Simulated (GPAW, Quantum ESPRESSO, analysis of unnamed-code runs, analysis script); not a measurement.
**V_Mg in MgH2 (P4_2/mnm): levels and formation energies (GPAW)**

The cell holds 71 atoms: 23 Mg and 48 H. Its edges and angles: a = 8.950 Å, b = 8.950 Å, c = 9.023 Å, α = 90.0°, β = 90.0°, γ = 90.0°. It derives from MgH2 (space group P4_2/mnm). Nearest the centre at fractional (0.500, 0.500, 0.667): H70 at 1.83 Å, H15 at 1.83 Å, H28 at 2.05 Å, H48 at 2.05 Å, H54 at 2.06 Å, H34 at 2.06 Å, Mg62 at 2.92 Å, Mg56 at 2.93 Å. The cell carries charge −1.

- method: GPAW plane-wave PAW DFT, PBEsol; relaxation of all atoms of a defect supercell at fixed charge in a uniform background (and 1 further level or step)
- program: GPAW 26.7.0 and analysis script
- settings of one run: k points one point (1/4, 1/4, 1/4), mode pw, nbands 148, convergence density: 1e-05, forces: 0.001, cutoff 550 eV, ecut scale 550, cell from relaxed with Quantum ESPRESSO at this level in an earlier run
- cost: 6 runs, 1.8 h in all on 4 MPI ranks of Arm Neoverse V1, shared host (the runs of this entry)
- notes: The cell carries charge −1 in a uniform background. Runs at charge 0 and +1 gave no result, so steps to that charge are missing. Limits: one k-point off the zone centre stands for the whole zone; periodic copies of the defect are only 9.0 Å apart; PBEsol makes the gap too small and tends to spread out bound carriers.
- gap of the host: 3.52 eV
- formation energy at charge minus 1, Fermi level at the valence top, the exchanged atoms from their elements: 6.84 eV
- formation energy at charge minus 2, Fermi level at the valence top, the exchanged atoms from their elements: 7.68 eV

With GPAW, V_Mg has (−1/−2) at 0.84 eV from the valence top, in doubt (see the remarks), in a gap of 3.52 eV (charges −2 to −1 were run). The largest correction, 1.106 eV at charge −2, is 0.838 eV from the point charge and 0.268 eV from the shift.

[Hosts, paths, dates, database ids (printed as entryN), source tags and the programs' standing remarks are cut or masked in the printed files.]

[This study's Quantum ESPRESSO runs used version 7.5.]
